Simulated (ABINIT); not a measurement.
# TlBr (Pm-3m): G0W0 with ABINIT, start to end, part 2 of 3

Wanted: ground state, empty states, screening and self-energy for TlBr (Pm-3m).

ABINIT 10.8.3; PBE and many-body steps on it, plane waves. Known limits of the many-body steps: not at the basis limit; no spin-orbit coupling; coarse k mesh.

So far. Step 2 (Ground state): The gap is direct, at (0.500, 0.000, 0.000).

## (3) Bands along the symmetry lines

Level of this step: DFT, PBE, plane waves, norm-conserving pseudopotentials (ABINIT).

Levels along a band path, at the cheap level, show where the edges lie and whether the meshes to come will hold them.

File run.abi:

```
acell 3*1.0 Angstrom
rprim 
  3.980000000000 0.000000000000 0.000000000000
  0.000000000000 3.980000000000 0.000000000000
  0.000000000000 0.000000000000 3.980000000000
ntypat 2
znucl 81 35
natom 2
typat 1 2
xred 
  0.000000000000 0.000000000000 0.000000000000
  0.500000000000 0.500000000000 0.500000000000
pp_dirpath "pseudos"
pseudos "Tl.upf, Br.upf"
ecut 34
iscf -2
irdden 1
kptopt 0
nkpt 50
kpt 
  0.00000000 0.00000000 0.00000000
  0.00000000 0.06250000 0.00000000
  0.00000000 0.12500000 0.00000000
  0.00000000 0.18750000 0.00000000
  0.00000000 0.25000000 0.00000000
  0.00000000 0.31250000 0.00000000
  0.00000000 0.37500000 0.00000000
  0.00000000 0.43750000 0.00000000
  0.00000000 0.50000000 0.00000000
  0.06250000 0.50000000 0.00000000
  0.12500000 0.50000000 0.00000000
  0.18750000 0.50000000 0.00000000
  0.25000000 0.50000000 0.00000000
  0.31250000 0.50000000 0.00000000
  0.37500000 0.50000000 0.00000000
  0.43750000 0.50000000 0.00000000
  0.50000000 0.50000000 0.00000000
  0.43750000 0.43750000 0.00000000
  0.37500000 0.37500000 0.00000000
  0.31250000 0.31250000 0.00000000
  0.25000000 0.25000000 0.00000000
  0.18750000 0.18750000 0.00000000
  0.12500000 0.12500000 0.00000000
  0.06250000 0.06250000 0.00000000
  0.00000000 0.00000000 0.00000000
  0.06250000 0.06250000 0.06250000
  0.12500000 0.12500000 0.12500000
  0.18750000 0.18750000 0.18750000
  0.25000000 0.25000000 0.25000000
  0.31250000 0.31250000 0.31250000
  0.37500000 0.37500000 0.37500000
  0.43750000 0.43750000 0.43750000
  0.50000000 0.50000000 0.50000000
  0.43750000 0.50000000 0.43750000
  0.37500000 0.50000000 0.37500000
  0.31250000 0.50000000 0.31250000
  0.25000000 0.50000000 0.25000000
  0.18750000 0.50000000 0.18750000
  0.12500000 0.50000000 0.12500000
  0.06250000 0.50000000 0.06250000
  0.00000000 0.50000000 0.00000000
  0.50000000 0.50000000 0.50000000
  0.50000000 0.50000000 0.43750000
  0.50000000 0.50000000 0.37500000
  0.50000000 0.50000000 0.31250000
  0.50000000 0.50000000 0.25000000
  0.50000000 0.50000000 0.18750000
  0.50000000 0.50000000 0.12500000
  0.50000000 0.50000000 0.06250000
  0.50000000 0.50000000 0.00000000
istwfk *1
nband 26
nbdbuf 2
tolwfr 1e-08
nstep 40
prtwf 0
prtvol 0
indata_prefix "in"
outdata_prefix "out"
tmpdata_prefix "tmp"
```

Run with:

```bash
$ OMP_NUM_THREADS=1 mpirun -n 4 abinit run.abi > log
```

Numbers of over 12 decimals in the logs are rounded to 6 here.

The program printed:

```text
.Version 10.8.3 of ABINIT. v10.8.2 released Aug 2026.

 Symmetries : space group Pm -3 m (#221); Bravais cP (primitive cubic)
[... echo of the input left out ...]
== DATASET  1 ==================================================================
-   mpi_nproc: 4, omp_nthreads: 1 (-1 if OMP is not activated)

--- !DatasetInfo
iteration_state: {dtset: 1, }
dimensions: {natom: 2, nkpt: 50, mband: 26, nsppol: 1, nspinor: 1, nspden: 1, mpw: 4068, }
cutoff_energies: {ecut:  34.0, pawecutdg:  -1.0, }
electrons: {nelect:   3.80000000E+01, charge:   0.00000000E+00, occopt:   1.00000000E+00, tsmear:   1.00000000E-02, }

 Real(R)+Recip(G) space primitive vectors, cartesian coordinates (Bohr,Bohr^-1):
 R(1)=  7.5211100  0.0000000  0.0000000  G(1)=  0.1329591  0.0000000  0.0000000
 R(2)=  0.0000000  7.5211100  0.0000000  G(2)=  0.0000000  0.1329591  0.0000000
 R(3)=  0.0000000  0.0000000  7.5211100  G(3)=  0.0000000  0.0000000  0.1329591
 Unit cell volume ucvol=  4.2544735E+02 bohr^3
 Angles (23,13,12)=  9.00000000E+01  9.00000000E+01  9.00000000E+01 degrees

 getcut: wavevector=  0.0000  0.0000  0.0000  ngfft=  40  40  40
         ecut(hartree)=     34.000   => boxcut(ratio)=   2.02616

--- Pseudopotential description ------------------------------------------------
- Tl Generated using ONCVPSP code by D. R. Hamann
- 81.00000  21.00000  220201                  znucl, zion, pspdat
12 -101130 3 -1 2026                          pspcod,pspxc,lmax,lloc,mmax
     nproj     2     2     2     1
  pspatm : epsatm=   25.91746799
         --- l  ekb(1:nproj) -->
             0   15.652818    1.765788
             1    7.550351    1.235040
             2    3.870454    0.539641
             3    7.670230
 pspatm: atomic psp has been read  and splines computed

- Br Generated using ONCVPSP code by D. R. Hamann
- 35.00000  17.00000  171031                  znucl, zion, pspdat
12 -101130 2 -1 1098                          pspcod,pspxc,lmax,lloc,mmax
     nproj     2     2     2     0
  pspatm : epsatm=   32.00824270
         --- l  ekb(1:nproj) -->
[...]
pspatm: atomic psp has been read  and splines computed

--------------------------------------------------------------------------------

================================================================================
 prteigrs : about to open file out_EIG
 Non-SCF case, kpt    1 (  0.00000  0.00000  0.00000), residuals and eigenvalues=
  5.05E-09  2.85E-09  3.17E-09  7.59E-09  2.13E-09  4.49E-09  7.16E-09  1.18E-09
  4.45E-09  5.03E-09  1.44E-09  5.18E-09  4.48E-09  7.27E-09  4.97E-09  3.92E-09
  2.69E-09  4.78E-09  9.86E-09  4.32E-09  8.67E-09  3.03E-09  7.12E-09  6.64E-09
  1.83E-06  5.19E-07
 -4.4699E+00 -2.4528E+00 -2.4528E+00 -2.4528E+00 -2.0452E+00 -2.0452E+00
 -2.0452E+00 -2.0452E+00 -2.0452E+00 -3.6422E-01 -2.3094E-01 -2.3094E-01
 -2.2448E-01 -2.2448E-01 -2.2448E-01 -3.0160E-02  9.2786E-02  9.2786E-02
[...]
5.5074E-01  6.3585E-01
 Non-SCF case, kpt    2 (  0.00000  0.06250  0.00000), residuals and eigenvalues=
[...]
Non-SCF case, kpt    3 (  0.00000  0.12500  0.00000), residuals and eigenvalues=
[...]
Non-SCF case, kpt   49 (  0.50000  0.50000  0.06250), residuals and eigenvalues=
[...]
Non-SCF case, kpt   50 (  0.50000  0.50000  0.00000), residuals and eigenvalues=
[...]
-2.2607E-01 -2.2462E-01 -2.2258E-01  2.9607E-03  3.3068E-02  3.3068E-02
  1.1421E-01  3.1966E-01  3.1966E-01  4.1216E-01  4.2356E-01  5.2094E-01
[...]
--- !ResultsGS
iteration_state: {dtset: 1, }
comment   : Summary of ground state results
lattice_vectors:
- [  7.5211100,   0.0000000,   0.0000000, ]
- [  0.0000000,   7.5211100,   0.0000000, ]
- [  0.0000000,   0.0000000,   7.5211100, ]
lattice_lengths: [   7.52111,    7.52111,    7.52111, ]
lattice_angles: [ 90.000,  90.000,  90.000, ] # degrees, (23, 13, 12)
lattice_volume:   4.2544735E+02
convergence: {deltae:  0.000E+00, res2:  0.000E+00, residm:  9.991E-09, diffor:  0.000E+00, }
etotal    :  -3.26493467E+02
entropy   :   0.00000000E+00
fermie    :   1.40602578E-01
cartesian_stress_tensor: null
pressure_GPa: null
xred      :
- [  0.0000E+00,   0.0000E+00,   0.0000E+00, Tl]
- [  5.0000E-01,   5.0000E-01,   5.0000E-01, Br]
cartesian_forces: null
force_length_stats: {min: null, max: null, mean: null, }

 Integrated electronic density in atomic spheres:
 ------------------------------------------------
 Atom  Sphere_radius  Integrated_density
[...]
================================================================================

 ----iterations are completed or convergence reached----

 Mean square residual over all n,k,spin=   52.140E-10; max=  99.907E-10
 reduced coordinates (array xred) for    2 atoms
       0.000000000000      0.000000000000      0.000000000000
       0.500000000000      0.500000000000      0.500000000000

 cartesian coordinates (angstrom) at end:
    1      0.000000     0.000000     0.000000
    2      1.990000     1.990000     1.990000
 length scales=  1.889726125908  1.889726125908  1.889726125908 bohr
              =  1.000000000000  1.000000000000  1.000000000000 angstroms
 prteigrs : about to open file out_EIG
 Eigenvalues (hartree) for nkpt=  50  k points:
 kpt#   1, nband= 26, wtk=  1.00000, kpt=  0.0000  0.0000  0.0000 (reduced coord)
[...]
kpt#   2, nband= 26, wtk=  1.00000, kpt=  0.0000  0.0625  0.0000 (reduced coord)
[...]
kpt#   3, nband= 26, wtk=  1.00000, kpt=  0.0000  0.1250  0.0000 (reduced coord)
[...]
kpt#  49, nband= 26, wtk=  1.00000, kpt=  0.5000  0.5000  0.0625 (reduced coord)
[...]
0.53178    0.54035
 kpt#  50, nband= 26, wtk=  1.00000, kpt=  0.5000  0.5000  0.0000 (reduced coord)
[...]
-2.04516   -0.35139   -0.22828   -0.22607   -0.22607   -0.22462   -0.22258    0.00296
   0.03307    0.03307    0.11421    0.31966    0.31966    0.41216    0.42356    0.52094
   0.52729    0.52729

== END DATASET(S) ==============================================================
================================================================================

 -outvars: echo values of variables after computation  --------
            nband          26
             nkpt          50
          spgroup         221
 [... the other variables as echoed above ...]

 Calculation completed.
```

The job ended after 23 s (4 MPI ranks of Arm Neoverse V1, shared host; peak memory 0.32 GiB; 90 s of CPU time).

Numbers from this step:

| Item | Value |
| --- | --- |
| gap | 1.863 eV |
| k of the valence top | 0, 0.5, 0 |
| k of the conduction bottom | 0, 0.5, 0 |
| least direct gap | 1.863 eV |

The gap is 1.863 eV, as in the run before at this level.

The electronic bands at the labelled points (eV, zero at the top of the highest filled band):

```csv
point,band 16,band 17,band 18,band 19,band 20,band 21,band 22,band 23
Γ,-4.65,-1.30,-1.30,-1.30,7.02,7.02,7.23,7.23
halfway,-5.10,-1.07,-1.07,-0.92,4.08,6.49,6.49,7.40
X,-5.53,-0.80,-0.80,0.00,1.86,5.77,5.77,8.02
halfway,-4.99,-2.10,-1.12,-0.76,3.40,5.11,6.39,8.68
M,-3.75,-2.93,-2.93,-0.72,4.87,4.87,7.39,7.70
halfway,-4.98,-2.18,-0.92,-0.37,3.63,5.45,6.50,8.65
Γ,-4.65,-1.30,-1.30,-1.30,7.02,7.02,7.23,7.23
halfway,-4.73,-1.84,-1.84,-0.57,4.45,4.45,4.91,9.99
R,-2.75,-1.92,-1.92,-1.92,2.15,2.15,2.15,12.81
halfway,-4.47,-2.07,-1.43,-1.39,3.49,3.64,5.83,9.76
X,-5.53,-0.80,-0.80,0.00,1.86,5.77,5.77,8.02
jump to R,-2.75,-1.92,-1.92,-1.92,2.15,2.15,2.15,12.81
halfway,-3.34,-2.49,-2.49,-1.38,3.42,3.42,4.13,9.71
M,-3.75,-2.93,-2.93,-0.72,4.87,4.87,7.39,7.70
```

The electronic bands as a text plot (rows in eV, shown from -8.0 to 7.2 only):

```
    6.9 |+++         +  +++   +++++                             +
    6.3 |+  +++    ++      +++ +++ +++               ++++      +
    5.6 | +    ++++         ++++                    +   ++
    5.0 |  +       +++++++++         ++++++           ++      + +
    4.4 |   +        +  ++    +         ++        ++ +       + +
    3.7 |                 ++++            +++    +  +         +
    3.1 |    +     ++                      ++    +++ +++    ++
    2.5 |     +   +                          +  ++      + ++
    1.8 |      +++                            ++         +
    1.2 |
    0.6 |
   -0.1 |      ****         **        **                **
   -0.7 |   ********************     *  **           *****     **
   -1.3 |****     * *     *   ********    *       ******    ***
   -2.0 |          ***      ***       ****************    **
   -2.6 |            ** ****                  ***         * *****
   -3.2 |              *                     *   *         ****
   -3.9 |             ****                 **     **           **
   -4.5 |**          *    *     *****   ***         *
   -5.1 |  ****   ***      *****     ***             ***
   -5.8 |      ***                                      **
   -6.4 |
   -7.0 |
   -7.7 |
         Γ      X      M          Γ            R        X|R     M
```

## (4) Empty states on the mesh, 4×4×4 mesh, 129 bands

The sums over transitions need many empty states on a uniform mesh; this step solves for them.

File run.abi:

```
acell 3*1.0 Angstrom
rprim 
  3.980000000000 0.000000000000 0.000000000000
  0.000000000000 3.980000000000 0.000000000000
  0.000000000000 0.000000000000 3.980000000000
ntypat 2
znucl 81 35
natom 2
typat 1 2
xred 
  0.000000000000 0.000000000000 0.000000000000
  0.500000000000 0.500000000000 0.500000000000
pp_dirpath "pseudos"
pseudos "Tl.upf, Br.upf"
ecut 34
ngkpt 4 4 4
nshiftk 1
shiftk 0 0 0
kptopt 1
chksymbreak 0
irdden 1
istwfk *1
nband 129
prtvol 0
optdriver 6
gwr_task "HDIAGO"
paral_kgb 0
occopt 1
indata_prefix "in"
outdata_prefix "out"
tmpdata_prefix "tmp"
```

The program printed:

```text
[banner, memory and clock lines left out]
.Version 10.8.3 of ABINIT. v10.8.2 released Aug 2026.

 Symmetries : space group Pm -3 m (#221); Bravais cP (primitive cubic)
[... echo of the input left out ...]
== DATASET  1 ==================================================================
-   mpi_nproc: 4, omp_nthreads: 1 (-1 if OMP is not activated)

--- !DatasetInfo
iteration_state: {dtset: 1, }
dimensions: {natom: 2, nkpt: 10, mband: 129, nsppol: 1, nspinor: 1, nspden: 1, mpw: 4068, }
cutoff_energies: {ecut:  34.0, pawecutdg:  -1.0, }
electrons: {nelect:   3.80000000E+01, charge:   0.00000000E+00, occopt:   1.00000000E+00, tsmear:   1.00000000E-02, }

.Using double precision arithmetic; gwpc =  8

- Reading GS density from: in_DEN

--- Pseudopotential description ------------------------------------------------
- Tl Generated using ONCVPSP code by D. R. Hamann
- 81.00000  21.00000  220201                  znucl, zion, pspdat
12 -101130 3 -1 2026                          pspcod,pspxc,lmax,lloc,mmax
     nproj     2     2     2     1
  pspatm : epsatm=   25.91746799
         --- l  ekb(1:nproj) -->
             0   15.652818    1.765788
             1    7.550351    1.235040
             2    3.870454    0.539641
             3    7.670230
 pspatm: atomic psp has been read  and splines computed

- Br Generated using ONCVPSP code by D. R. Hamann
- 35.00000  17.00000  171031                  znucl, zion, pspdat
12 -101130 2 -1 1098                          pspcod,pspxc,lmax,lloc,mmax
     nproj     2     2     2     0
  pspatm : epsatm=   32.00824270
         --- l  ekb(1:nproj) -->
             0    8.479780    0.885943
             1    5.489786    0.992404
             2   -9.090900   -4.055053
 pspatm: atomic psp has been read  and splines computed

   2.20117701E+03                                ecore*ucvol(ha*bohr**3)

 Total charge density [el/Bohr^3]
)     Maximum=    2.4070E+00  at reduced coord.    0.5250    0.5500    0.5750
)     Minimum=    7.9497E-04  at reduced coord.    0.5000    0.5000    0.5000
   Integrated=    3.8000E+01

 === KS gaps after direct diagonalization ===
 Direct band gap semiconductor
 Fundamental gap:     1.862 (eV)
   VBM:     3.826 (eV) at k: [ 5.0000E-01,  0.0000E+00,  0.0000E+00]
   CBM:     5.688 (eV) at k: [ 5.0000E-01,  0.0000E+00,  0.0000E+00]
 Direct gap:         1.862 (eV) at k: [ 5.0000E-01,  0.0000E+00,  0.0000E+00]

== END DATASET(S) ==============================================================

 -outvars: echo values of variables after computation  --------
           etotal      0.0000000000E+00
            nband         129
             nkpt          10
          spgroup         221
 [... the other variables as echoed above ...]

 Calculation completed.
```

Wall time 2.3 min (4 MPI ranks); peak memory 3.7 GiB.

Numbers from this step:

```
gap                                                           : 1.862 eV
k of the valence top                                          : 0.5, 0, 0
k of the conduction bottom                                    : 0.5, 0, 0
least direct gap                                              : 1.862 eV
k points computed                                             : 10
lowest point of the top converged band, above the valence top : 72.2917 eV
```

On this mesh the gap is 1.862 eV.

## (5) Screening, 4×4×4 mesh, 121 bands, screening to 136.1 eV

The RPA dielectric matrix is built and inverted for each q.

This step: RPA screening on PBE, plane waves, norm-conserving pseudopotentials.

run.abi, as its differences from that of step 4:

```diff
@@ -20,10 +20,11 @@
 chksymbreak 0
-irdden 1
 istwfk *1
-nband 129
-prtvol 0
-optdriver 6
-gwr_task "HDIAGO"
-paral_kgb 0
 occopt 1
+irdwfk 1
+optdriver 3
+nband 121
+ecuteps 5
+inclvkb 2
+awtr 1
+symchi 1
 indata_prefix "in"
```

The program printed:

```text
.Version 10.8.3 of ABINIT. v10.8.2 released Aug 2026.

 Symmetries : space group Pm -3 m (#221); Bravais cP (primitive cubic)
[... echo of the input left out ...]
== DATASET  1 ==================================================================
-   mpi_nproc: 4, omp_nthreads: 1 (-1 if OMP is not activated)

--- !DatasetInfo
iteration_state: {dtset: 1, }
dimensions: {natom: 2, nkpt: 10, mband: 121, nsppol: 1, nspinor: 1, nspden: 1, mpw: 4068, }
cutoff_energies: {ecut:  34.0, pawecutdg:  -1.0, }
electrons: {nelect:   3.80000000E+01, charge:   0.00000000E+00, occopt:   1.00000000E+00, tsmear:   1.00000000E-02, }

 SCREENING: Calculation of the susceptibility and dielectric matrices

 Based on a program developped by R.W. Godby, V. Olevano, G. Onida, and L. Reining.
 Incorporated in ABINIT by V. Olevano, G.-M. Rignanese, and M. Torrent.
.Using double precision arithmetic ; gwpc =  8

[... cell and pseudopotentials left out ...]
--------------------------------------------------------------------------------

 ==== K-mesh for the wavefunctions ====
 Number of points in the irreducible wedge :    10
[... list of points left out ...]
 Together with 48 symmetry operations and time-reversal symmetry
 yields    64 points in the full Brillouin Zone.

 ==== Q-mesh for the screening function ====
 Number of points in the irreducible wedge :    10
[... list of points left out ...]
 Together with 48 symmetry operations and time-reversal symmetry
 yields    64 points in the full Brillouin Zone.

 setmesh: FFT mesh size selected  =    27x   27x   27
          total number of points  =        19683

 vcoul_init : cutoff-mode = AUXILIARY_FUNCTION
 q-points for optical limit:   1
     1)      0.000010    0.000020    0.000030

- screening: taking advantage of time-reversal symmetry
- Maximum band index for partially occupied states nbvw = 19
- Remaining bands to be divided among processors   nbcw = 102
- Number of bands treated by each node ~25

 Number of electrons calculated from density =   38.0000; Expected =   38.0000
 average of density, n =  0.089318
 r_s =    1.3878
 omega_plasma =   28.8287 [eV]

 calculating chi0 at frequencies [eV] :
  1    0.000000E+00    0.000000E+00
  2    0.000000E+00    2.882866E+01

--------------------------------------------------------------------------------
  q-point number  1        q = ( 0.000000, 0.000000, 0.000000) [r.l.u.]
--------------------------------------------------------------------------------
[... chi0 elements left out ...]
 For q-point:  0.000010 0.000020 0.000030
  dielectric constant =   6.5196
  dielectric constant without local fields =   7.5415

  Average fulfillment of the sum rule on Im[epsilon] for q-point    1 :     63.84  [%]
[... wings left out ...]
  q-point number  2        q = ( 0.250000, 0.000000, 0.000000) [r.l.u.]
--------------------------------------------------------------------------------
[... chi0 elements left out ...]
  Average fulfillment of the sum rule on Im[epsilon] for q-point    2 :     76.92  [%]

 [... 8 further q-points ...]
```

Run time: 67 s. Hardware: 4 MPI ranks; peak memory 1 GiB.

This step gave:

```yaml
eps_infinity_with_local_fields_on_this_mesh_along_the_program_s_q_direction: 6.520
the_same_without_local_fields: 7.542
plasma_frequency: 28.83 eV
plane_waves_in_the_screening_matrix: 251
```

Local fields lower ε∞ by 14 %. On a Γ-centred mesh this coarse the value itself is usually too large, while a short band sum pulls it down.

(Part 2 of 3 ends here.)

[Paths, hosts, dates, memory and timing lines, banners, echoed tables and standing remarks are left out of the program output.]

[Logs are printed without paths, hosts, clocks, repeated set-up lines and the standing remarks that a program may print on its own settings, such as how far it seeks lower states.]

[Runs of the session that timed out or met a known fault of the program may be left out.]

[Hosts, paths, dates, database ids (printed as entryN), source tags and the programs' standing remarks are cut or masked in the printed files.]

[G0W0 gaps are taken among the corrected bands and points alone; a level outside them can change the order at an edge.]

[Where the unnamed code stands beside ABINIT at settings called matched, ABINIT's density can come from a denser mesh and the files from another edition; pairs whose starting gaps differed by over 0.03 eV were left out, so agreement reads better than it is.]
